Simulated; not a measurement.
# N_Si (+2) in a 72-atom cell of Si (Fd-3m)

How does the lattice of Si (Fd-3m) respond to N_Si at charge +2, and which states lie at the filling edge? The model is a cell of 72 host atoms with 1 Si taken out and 1 N put in.

Method: plane-wave PAW DFT, PBEsol; relaxation and single points of a defect supercell at fixed charge in a uniform background.

## (1) The starting structure

The cell holds 72 atoms: 71 Si and 1 N. Its edges and angles: a = 11.527 Å, b = 11.527 Å, c = 15.369 Å, α = 60.0°, β = 60.0°, γ = 60.0°. It derives from Si (space group Fd-3m). Nearest the centre at fractional (0.583, 0.583, 0.438): N35 at 0.00 Å, Si38 at 2.35 Å, Si60 at 2.35 Å, Si44 at 2.35 Å, Si36 at 2.35 Å, Si59 at 3.84 Å, Si57 at 3.84 Å, Si43 at 3.84 Å. The cell carries charge +2.

Structure file:

```xyz
72
Lattice="0.0000 8.1506 8.1506 8.1506 0.0000 8.1506 10.8674 10.8674 0.0000" Properties=species:S:1:pos:R:3 pbc="T T T"
Si    4.0753    4.0753    4.0753
Si    2.7169    2.7169    2.7169
Si    6.7922    6.7922    4.0753
Si    5.4337    5.4337    2.7169
Si    9.5090    9.5090    4.0753
Si    8.1506    8.1506    2.7169
Si   12.2259   12.2259    4.0753
Si   10.8674   10.8674    2.7169
Si    6.7922    4.0753    6.7922
Si    5.4337    2.7169    5.4337
Si    9.5090    6.7922    6.7922
Si    8.1506    5.4337    5.4337
Si   12.2259    9.5090    6.7922
Si   10.8674    8.1506    5.4337
Si   14.9427   12.2259    6.7922
Si   13.5843   10.8674    5.4337
Si    9.5090    4.0753    9.5090
Si    8.1506    2.7169    8.1506
Si   12.2259    6.7922    9.5090
Si   10.8674    5.4337    8.1506
Si   14.9427    9.5090    9.5090
Si   13.5843    8.1506    8.1506
Si   17.6596   12.2259    9.5090
Si   16.3012   10.8674    8.1506
Si    4.0753    6.7922    6.7922
Si    2.7169    5.4337    5.4337
Si    6.7922    9.5090    6.7922
Si    5.4337    8.1506    5.4337
Si    9.5090   12.2259    6.7922
Si    8.1506   10.8674    5.4337
Si   12.2259   14.9427    6.7922
Si   10.8674   13.5843    5.4337
Si    6.7922    6.7922    9.5090
Si    5.4337    5.4337    8.1506
N     9.5090    9.5090    9.5090
Si    8.1506    8.1506    8.1506
Si   12.2259   12.2259    9.5090
Si   10.8674   10.8674    8.1506
Si   14.9427   14.9427    9.5090
Si   13.5843   13.5843    8.1506
Si    9.5090    6.7922   12.2259
Si    8.1506    5.4337   10.8674
Si   12.2259    9.5090   12.2259
Si   10.8674    8.1506   10.8674
Si   14.9427   12.2259   12.2259
Si   13.5843   10.8674   10.8674
Si   17.6596   14.9427   12.2259
Si   16.3012   13.5843   10.8674
Si    4.0753    9.5090    9.5090
Si    2.7169    8.1506    8.1506
Si    6.7922   12.2259    9.5090
Si    5.4337   10.8674    8.1506
Si    9.5090   14.9427    9.5090
Si    8.1506   13.5843    8.1506
Si   12.2259   17.6596    9.5090
Si   10.8674   16.3012    8.1506
Si    6.7922    9.5090   12.2259
Si    5.4337    8.1506   10.8674
Si    9.5090   12.2259   12.2259
Si    8.1506   10.8674   10.8674
Si   12.2259   14.9427   12.2259
Si   10.8674   13.5843   10.8674
Si   14.9427   17.6596   12.2259
Si   13.5843   16.3012   10.8674
Si    9.5090    9.5090   14.9427
Si    8.1506    8.1506   13.5843
Si   12.2259   12.2259   14.9427
Si   10.8674   10.8674   13.5843
Si   14.9427   14.9427   14.9427
Si   13.5843   13.5843   13.5843
Si   17.6596   17.6596   14.9427
Si   16.3012   16.3012   13.5843
```

The host's dielectric constants go in as inputs: 13.29 for the electrons alone, 13.29 with the ions, computed on the host (DFPT, PBEsol).

The cell's shortest repeat is 11.5 Å.

The total moment is held at 1 μB.

## (2) Relaxing the atoms, PBEsol

Random displacements of about 0.05 Å break the site symmetry at the start, so that the relaxation can reach a distorted minimum if there is one. Forces are taken at one point at (¼, ¼, ¼). The cell holds 2 electrons fewer than the neutral one, with a uniform background that keeps it neutral on the whole. The electron count is odd, so at least one spin is unpaired; this run locks the moment at 1 μB.

The input, qp2_M1.relax/input.yaml:

```yaml
crystal:
  lattice:
    - [0.0, 2.71686156, 2.71686156]
    - [2.71686156, 0.0, 2.71686156]
    - [2.71686156, 2.71686156, 0.0]
  atoms:
    - { symbol: Si, position: [0.75, 0.75, 0.75] }
    - { symbol: Si, position: [0.5, 0.5, 0.5] }
  supercell: [3, 3, 4]
  defects: [{ substitution: { at: 34, symbol: "N" } }]
total_charge: 2
basis:
  ecutwfc: 420
  xc_grid: 2
hamiltonian:
  xc: pbesol
kpoints:
  mp_grid: { grid: [1, 1, 1], shift: [0.25, 0.25, 0.25] }
magnetization:
  spin_polarized: true
  initial_magnetization: 1
  spin_locking: { lock_magnetization: hard }
scf:
  occupations: { method: fixed }
  max_iter: 60
output:
  forces: true
  charged_corrections: { epsilon: 13.29, static_epsilon: 13.29 }
relax:
  f_tol: 0.02
  max_steps: 80
  random_displacement: { amplitude: 0.05, seed: 9386 }
checkpoint:
  write: "../qp2_M1.relax.run"
  compress: false
  write_wavefunctions: true
  write_every: 100000
```

Started as:

```console
dft run input.yaml --threads 4 --pin off --max-ram 6594MiB --backend cpu --events-out ev --progress --plain --runs-dir out
```

Numbers of over 12 decimals in the logs are rounded to 6 here.

The program printed:

```text
[... repeated set-up lines and file paths are left out, and long positions are rounded to six places ...]
Engine: dft, aarch64-unknown-linux-gnu
Pseudopotentials: kind: paw
Pseudopotential: Si, paw, valence charge 4, recommended cutoff 420 eV (normal), Si.paw
Pseudopotential: N, paw, valence charge 5, recommended cutoff 420 eV (normal), N.paw
Functional definition: PBEsol
  exchange = pbesol_x
  correlation = pbesol_c
Crystal: 72 atoms, lattice volume = 1443.893 Å³
Basis set: ecut = 420 eV, 28153 PW (Γ), exchange–correlation on 160×160×216 points (8 copies of the dense FFT grid, shifted against one another)
Bands: 216, of which v1, the nominal top of the filled ones, is band 144 counted from 1 (143 counted from 0)
Symmetry: 1 space group operations
k-points: 1
Non-local potential: Si, projectors of the file, l = 0: 2, l = 1: 2, l = 2: 2
Non-local potential: N, projectors of the file, l = 0: 2, l = 1: 2, l = 2: 1
PAW form: soft (Blöchl's): semilocal exchange-correlation on the pseudo side does not see the compensation charge
PAW frozen core: Si, regenerated for the run's functional, and the local potential with it (the file was generated under x = pbe(κ = 0.804, μ = 0.219515), c = pbe(β = 0.066725))
PAW frozen core: N, regenerated for the run's functional, and the local potential with it (the file was generated under x = pbe(κ = 0.804, μ = 0.219515), c = pbe(β = 0.066725))
PAW one-centre angular grid: Si, 110 points (default); XC on 64 Gauss nodes
PAW one-centre angular grid: N, 110 points (default); XC on 64 Gauss nodes
Initial density: superposition of atomic densities (chi_scale 0.1, normalization cell, long waves kept (reshape's long-wave potential 0.40 eV rms))
Starting moments: Σ|m| = 1 μB on 72 of 72 sites
Initial wavefunctions: pseudopotential atomic-orbital guess
Functional: x = pbesol(κ = 0.804, μ = 0.123457), c = pbesol(β = 0.046)
SCF iter   1: F=—  HF=-44522.634445 eV  |F-HF|=—  |Δ(HF+E_count)|=         —  Δρ=2.80e-2 (↑2.62e-2 ↓2.80e-2)  dr2=7.53e1  dr2_m=8.52e-2  M=1.000 μB ∫|m|=1.004 μB  β_m=0.30  ethr=3.10e-3  ⟨swp⟩=5.0  Hψ=1518  notcnv=0  defer=134
preconditioner: auto → Resta (q_TF=auto, 2.084 Å⁻¹)  ε∞=5.4  [insulator: Δε(μ)=0.197 eV  Ē_g=7.885 eV  n_scr=224 (ndim 8)  ℏωp=16.6 eV  f_vac=0.000  ε∞_Penn≈5.4]
spin=Collinear: Resta preconditioning applied to the charge; magnetization (m = ρ↑ − ρ↓) channel mixes plain (no charge-response kernel on spin).
SCF iter   2: F=—  HF=-44514.828485 eV  |F-HF|=—  |Δ(HF+E_count)|=    7.81e0  Δρ=1.83e-2 (↑1.83e-2 ↓1.80e-2)  dr2=2.00e1  dr2_m=8.84e-3  M=1.000 μB ∫|m|=1.010 μB  β_m=0.38  ethr=3.10e-3  ⟨swp⟩=4.0  Hψ=816  notcnv=0  defer=139
SCF iter   3: F=—  HF=-44511.565108 eV  |F-HF|=—  |Δ(HF+E_count)|=    3.26e0  Δρ=1.15e-2 (↑1.15e-2 ↓1.12e-2)  dr2=8.46e0  dr2_m=3.88e-3  M=1.000 μB ∫|m|=1.028 μB  β_m=0.56  ethr=3.10e-3  ⟨swp⟩=3.0  Hψ=666  notcnv=0  defer=141
SCF iter   4: F=—  HF=-44509.438371 eV  |F-HF|=—  |Δ(HF+E_count)|=    2.13e0  Δρ=1.79e-3 (↑1.72e-3 ↓1.79e-3)  dr2=2.78e-1  dr2_m=1.13e-3  M=1.000 μB ∫|m|=1.087 μB  β_m=0.59  ethr=2.95e-3  ⟨swp⟩=3.0  Hψ=409  notcnv=0  defer=141
SCF iter   5: F=—  HF=-44509.436842 eV  |F-HF|=—  |Δ(HF+E_count)|=   1.53e-3  Δρ=8.30e-4 (↑7.58e-4 ↓8.30e-4)  dr2=3.19e-2  dr2_m=5.71e-4  M=1.000 μB ∫|m|=1.089 μB  β_m=0.80  ethr=9.69e-5  ⟨swp⟩=2.5  Hψ=665  notcnv=0  defer=141
SCF iter   6: F=—  HF=-44509.457069 eV  |F-HF|=—  |Δ(HF+E_count)|=   2.02e-2  Δρ=1.65e-4 (↑1.63e-4 ↓1.65e-4)  dr2=3.82e-3  dr2_m=4.87e-6  M=1.000 μB ∫|m|=1.081 μB  β_m=0.82  ethr=1.11e-5  ⟨swp⟩=2.5  Hψ=588  notcnv=0  defer=141
SCF iter   7: F=—  HF=-44509.458584 eV  |F-HF|=—  |Δ(HF+E_count)|=   1.52e-3  Δρ=4.32e-5 (↑3.71e-5 ↓4.32e-5)  dr2=1.32e-4  dr2_m=9.89e-7  M=1.000 μB ∫|m|=1.080 μB  β_m=0.89  ethr=1.33e-6  ⟨swp⟩=2.0  Hψ=522  notcnv=0  defer=141
SCF iter   8: F=—  HF=-44509.458650 eV  |F-HF|=—  |Δ(HF+E_count)|=   6.62e-5  Δρ=1.16e-5 (↑1.13e-5 ↓1.16e-5)  dr2=1.75e-5  dr2_m=4.80e-8  M=1.000 μB ∫|m|=1.080 μB  β_m=0.88  ethr=4.59e-8  ⟨swp⟩=2.0  Hψ=583  notcnv=0  defer=141
SCF iter   9: F=-44509.458654 eV  HF=-44509.458654 eV  |F-HF|=5.76e-7  |Δ(HF+E_count)|=   3.82e-6  Δρ=3.77e-6 (↑3.47e-6 ↓3.77e-6)  dr2=1.51e-6  dr2_m=9.25e-9  M=1.000 μB ∫|m|=1.080 μB  ethr=3.48e-9  ⟨swp⟩=4.0  Hψ=1039  notcnv=0
SCF 1 converged in 9 iterations: F = -44509.458654 eV  dr2 = 1.51e-6
  greatest PAW one-centre occupation: 0.800 electrons in one spin orbital (limit 2), on the N atom at site 34 (counted from 0), in its partial waves of l = 0
relax step   1: F+E_penalty+E_count = -44509.45865374 eV  Δ(F+E_penalty+E_count) = +0.000e0 eV  max|allowed force component| = 1.786e0 eV/Å  Δτ_max = 0.0000 Å  (9 SCF iters, dr2 threshold 1.00e-5 eV, accepted)
[... the SCF cycles and remarks between the steps are left out from here to the last step ...]
relax step   2: F+E_penalty+E_count = -44511.62885622 eV  Δ(F+E_penalty+E_count) = -2.170e0 eV  max|allowed force component| = 8.988e-1 eV/Å  Δτ_max = 0.1949 Å  (6 SCF iters, dr2 threshold 1.00e-4 eV, accepted)
relax step   3: F+E_penalty+E_count = -44512.18554863 eV  Δ(F+E_penalty+E_count) = -5.567e-1 eV  max|allowed force component| = 2.393e-1 eV/Å  Δτ_max = 0.1957 Å  (6 SCF iters, dr2 threshold 5.05e-5 eV, accepted)
relax step   4: F+E_penalty+E_count = -44512.20434012 eV  Δ(F+E_penalty+E_count) = -1.879e-2 eV  max|allowed force component| = 5.126e-2 eV/Å  Δτ_max = 0.0310 Å  (6 SCF iters, dr2 threshold 4.06e-6 eV, accepted)
relax step   5: F+E_penalty+E_count = -44512.20573468 eV  Δ(F+E_penalty+E_count) = -1.395e-3 eV  max|allowed force component| = 2.040e-2 eV/Å  Δτ_max = 0.0058 Å  (7 SCF iters, accepted)
SCF iter   1: F=—  HF=-44512.205557 eV  |F-HF|=—  |Δ(HF+E_count)|=         —  Δρ=4.44e-5 (↑4.13e-5 ↓4.44e-5)  dr2=7.90e-5  dr2_m=6.99e-7  M=1.000 μB ∫|m|=1.068 μB  β_m=0.30  ethr=3.43e-7  ⟨swp⟩=4.0  Hψ=839  notcnv=0  defer=141
SCF iter   2: F=—  HF=-44512.205902 eV  |F-HF|=—  |Δ(HF+E_count)|=   3.45e-4  Δρ=3.20e-5 (↑2.96e-5 ↓3.20e-5)  dr2=3.88e-5  dr2_m=3.72e-7  M=1.000 μB ∫|m|=1.068 μB  β_m=0.65  ethr=2.75e-8  ⟨swp⟩=1.0  Hψ=448  notcnv=0  defer=137
SCF iter   3: F=—  HF=-44512.205896 eV  |F-HF|=—  |Δ(HF+E_count)|=   5.72e-6  Δρ=9.18e-6 (↑9.18e-6 ↓9.12e-6)  dr2=5.24e-6  dr2_m=1.00e-8  M=1.000 μB ∫|m|=1.068 μB  β_m=0.56  ethr=1.35e-8  ⟨swp⟩=2.0  Hψ=571  notcnv=0  defer=137
SCF iter   4: F=—  HF=-44512.205895 eV  |F-HF|=—  |Δ(HF+E_count)|=   8.83e-7  Δρ=1.53e-6 (↑1.53e-6 ↓1.48e-6)  dr2=1.85e-7  dr2_m=1.64e-9  M=1.000 μB ∫|m|=1.068 μB  β_m=0.64  ethr=1.82e-9  ⟨swp⟩=2.0  Hψ=582  notcnv=0  defer=137
iter 5 did not close the SCF: its close was put off for a magnetic moment that had not settled (scf_convergence_deferred on its scf_iter line)
SCF iter   5: F=-44512.205895 eV  HF=-44512.205895 eV  |F-HF|=2.18e-11  |Δ(HF+E_count)|=   6.42e-9  Δρ=4.68e-7 (↑4.61e-7 ↓4.68e-7)  dr2=1.39e-8  dr2_m=4.08e-10  M=1.000 μB ∫|m|=1.068 μB  β_m=0.75  ethr=3.48e-11  ⟨swp⟩=3.0  Hψ=1014  notcnv=0
SCF iter   6: F=-44512.205895 eV  HF=-44512.205895 eV  |F-HF|=2.76e-10  |Δ(HF+E_count)|=   3.43e-9  Δρ=1.49e-7 (↑1.30e-7 ↓1.49e-7)  dr2=1.14e-9  dr2_m=4.74e-11  M=1.000 μB ∫|m|=1.068 μB  ethr=4.85e-12  ⟨swp⟩=1.0  Hψ=986  notcnv=0
SCF 6 converged in 6 iterations: F = -44512.205895 eV  dr2 = 1.14e-9
relax step   6: F+E_penalty+E_count = -44512.20589544 eV  Δ(F+E_penalty+E_count) = -1.608e-4 eV  max|allowed force component| = 8.942e-3 eV/Å  Δτ_max = 0.0019 Å  (6 SCF iters, accepted)
NSCF: frozen V_eff on 1 k-points
the band table was solved once a step of the walk had ended and its energy, with any forces and stress, was formed, with the checks that follow a solve (2437 applications of the Hamiltonian). They found nothing against the state; [...]
SCF converged after 6 iterations
Stability checked in part: among states of this total moment the steps that led to this state did not find it unstable. No probe was made; neither looks for a lower state of another moment (fixed_total_moment; see scf.lower_state_search)
Magnetization: 1.0000 μB (144.0000 up, 143.0000 down)
Absolute magnetization: 1.0714 μB (∫|ρ↑−ρ↓|, with the PAW one-centre terms)
Spin contamination: 0.0004 ħ² per cell (⟨S²⟩ above its minimum at these occupations)
Per-site moments (μB) at R_I (Å): [(0.00895952, 0.967450), (0.00838782, 0.969877), (0.00811678, 0.969180), [... 69 left out ...]
Free energy (F): -44512.205895 eV
Harris-Foulkes:  -44512.205895 eV  (|F-HF|=2.76e-10)
Internal energy: -44512.205895 eV  (E = F + TS)
E sigma→0 (E₀):  -44512.205895 eV
Fermi energy:    5.935531 (↑ 5.935531, ↓ 5.896468) eV
--- Per-component energies (eV) ---
  E_band       = 274.598344
  E_kinetic    = 2947.988094
  E_local      = -2294.678577  (includes V_loc(G=0)·N_el)
  E_nonlocal   = 1877.340465
  E_hartree    = 648.563406
  E_xc         = -3911.676427
  E_vxc        = -3362.490336  (∫ρ·V_xc dr)
  E_paw        = -35543.363123  (= ΣΔE_a)
  E_vpaw       = -190.688734  (= ΣTr[D̂ρ^β])
  E_aug_tail   = 0.000512  (compensation charges beyond the density's cutoff)
  E_ewald      = -8238.649151
  E_core_change = 2.268905  (= ΣΔE_core)
  E_smearing   = -0.000000  (= −TS)
  E_closure    = 0.000000  (closes the sum)
  E_deformation_potential = 24.899523  (in the stress; not in F)
  Σ components = -44512.205895   (vs F -44512.205895, Δ=0.00e0)
--- Forces (eV/Å), atoms counted from 1 ---
  atom   1  Si    -0.00114953    -0.00040202     0.00051902
  atom   2  Si     0.00135900    -0.00189961    -0.00033417
  [... 8 atoms left out ...]
  atom  11  Si     0.00105112     0.00086098    -0.00027398
  [... 1 atom left out ...]
  atom  13  Si    -0.00034829    -0.00091432    -0.00012948
  [... 13 atoms left out ...]
  atom  27  Si    -0.00005153     0.00206997     0.00082534
  [... 1 atom left out ...]
  atom  29  Si    -0.00177573    -0.00009994    -0.00094297
  [... 3 atoms left out ...]
  atom  33  Si     0.00046136     0.00046347     0.00177409
  [... 1 atom left out ...]
  atom  35  N      0.00894187     0.00501314     0.00480651
  atom  36  Si    -0.00661119    -0.00568911    -0.00546659
  [... 1 atom left out ...]
  atom  38  Si     0.00136049    -0.00339193     0.00213253
  [... 5 atoms left out ...]
  atom  44  Si    -0.00247047     0.00298473    -0.00314693
  [... 15 atoms left out ...]
  atom  60  Si    -0.00022955    -0.00042776     0.00299475
  [... 12 atoms left out ...]
  max |Σ_I F_I| component: 3.54e-6 eV/Å
--- Charged-cell corrections in eV (Makov–Payne, q = +2.000 e, ε = 13.290) ---
  F (periodic)     = -44512.205895  (uncorrected; the corrections below are reported, never added to it)
  E_corr1          = +0.544943  (monopole, q²α_M/2εL)
  F Makov-Payne    = -44511.660952  (F + E_corr1; no measured alignment; for a localised charge, not one spread in a band: unchecked)
  no potential alignment in this run, which stands beside a crystal: run the host's input off dft write-host-input, and read the two finished runs by dft place-levels (neither reads a slab, a wire or a sheet, whose cell leaves a vacuum)
--- Band table (eV) ---
  k-point 0 ↑: bands = ["-10.3553", "-5.6570", "-5.0528", "-4.9583", [... 208 left out ...] "10.1334", "10.1456", "10.1711", "10.1762"]
  k-point 0 ↓: bands = ["-10.3331", "-5.6417", "-5.0375", "-4.9443", [... 208 left out ...] "10.1470", "10.1579", "10.1826", "10.1892"]
--- Relaxed structure (6 steps of the walk, 6 accepted, 0 SCFs on fresh bases) ---
  F+E_penalty+E_count = -44512.20589544 eV   max|allowed force component| = 8.942e-3 eV/Å
  atoms:
    - { symbol: Si, position: [0.249281, 0.249247, 0.188742] }
    - { symbol: Si, position: [0.167226, 0.167111, 0.124419] }
    [... 8 atoms left out ...]
    - { symbol: Si, position: [0.255196, 0.584911, 0.438175] }
    [... 1 atom left out ...]
    - { symbol: Si, position: [0.259006, 0.585106, 0.678558] }
    [... 13 atoms left out ...]
    - { symbol: Si, position: [0.584897, 0.255183, 0.438162] }
    [... 1 atom left out ...]
    - { symbol: Si, position: [0.585249, 0.258892, 0.678535] }
    [... 3 atoms left out ...]
    - { symbol: Si, position: [0.586599, 0.586529, 0.190383] }
    [... 1 atom left out ...]
    - { symbol: N, position: [0.583875, 0.583821, 0.437617] }
    - { symbol: Si, position: [0.511672, 0.511660, 0.382383] }
    [... 1 atom left out ...]
    - { symbol: Si, position: [0.512685, 0.512524, 0.596432] }
    [... 5 atoms left out ...]
    - { symbol: Si, position: [0.510311, 0.799910, 0.383591] }
    [... 15 atoms left out ...]
    - { symbol: Si, position: [0.799768, 0.510307, 0.383654] }
    [... 12 atoms left out ...]
```

Elapsed: 2.3 min, on 4 threads of Arm Neoverse V2, shared host; peak memory 3.4 GiB.

The steps of the relaxation:

| step | energy less that of the first step (eV) | largest force component (eV/Å) |
| --- | --- | --- |
| 1 | 0.0000 | 1.7859 |
| 2 | -2.1702 | 0.8988 |
| 3 | -2.7269 | 0.2393 |
| 4 | -2.7457 | 0.0513 |
| 5 | -2.7471 | 0.0204 |
| 6 | -2.7472 | 0.0089 |

The atoms that moved most (Å, from the sites as typed, ahead of the random displacement):

| atom | dx | dy | dz | length |
| --- | --- | --- | --- | --- |
| Si38 | -0.208 | -0.207 | 0.205 | 0.358 |
| Si60 | 0.178 | -0.180 | -0.190 | 0.316 |
| Si44 | -0.179 | 0.177 | -0.189 | 0.315 |
| Si36 | 0.175 | 0.175 | 0.190 | 0.312 |
| Si13 | -0.083 | -0.024 | 0.088 | 0.123 |
| Si29 | -0.025 | -0.082 | 0.088 | 0.123 |
| Si57 | 0.069 | -0.017 | -0.072 | 0.101 |
| Si41 | -0.017 | 0.069 | -0.071 | 0.101 |

The largest force component ends at 0.0089 eV/Å, within the tolerance of 0.02 eV/Å. The energy fell by 2.75 eV, counted from the randomly displaced start.

Neighbours of N35 at the end:

```csv
atom,distance (Å)
Si38,1.993
Si60,2.032
Si44,2.034
Si36,2.052
Si13,3.724
Si29,3.724
Si57,3.741
Si41,3.741
Si59,3.758
Si43,3.758
Si37,3.760
Si33,3.769
Si51,3.770
Si19,3.771
Si11,3.778
Si27,3.778
```

(Continued in part 2 of 2.)

[Logs are printed without paths, hosts, clocks, repeated set-up lines and the standing remarks that a program may print on its own settings, such as how far it seeks lower states.]

[Hosts, paths, dates, database ids (printed as entryN), source tags and the programs' standing remarks are cut or masked in the printed files.]

[A defect's name tells the site on which it was built; relaxed atoms can leave that site.]

[For some hosts the program warned that the k-mesh of the response run may be too coarse for force constants and the static dielectric constant; such warnings are not shown here.]
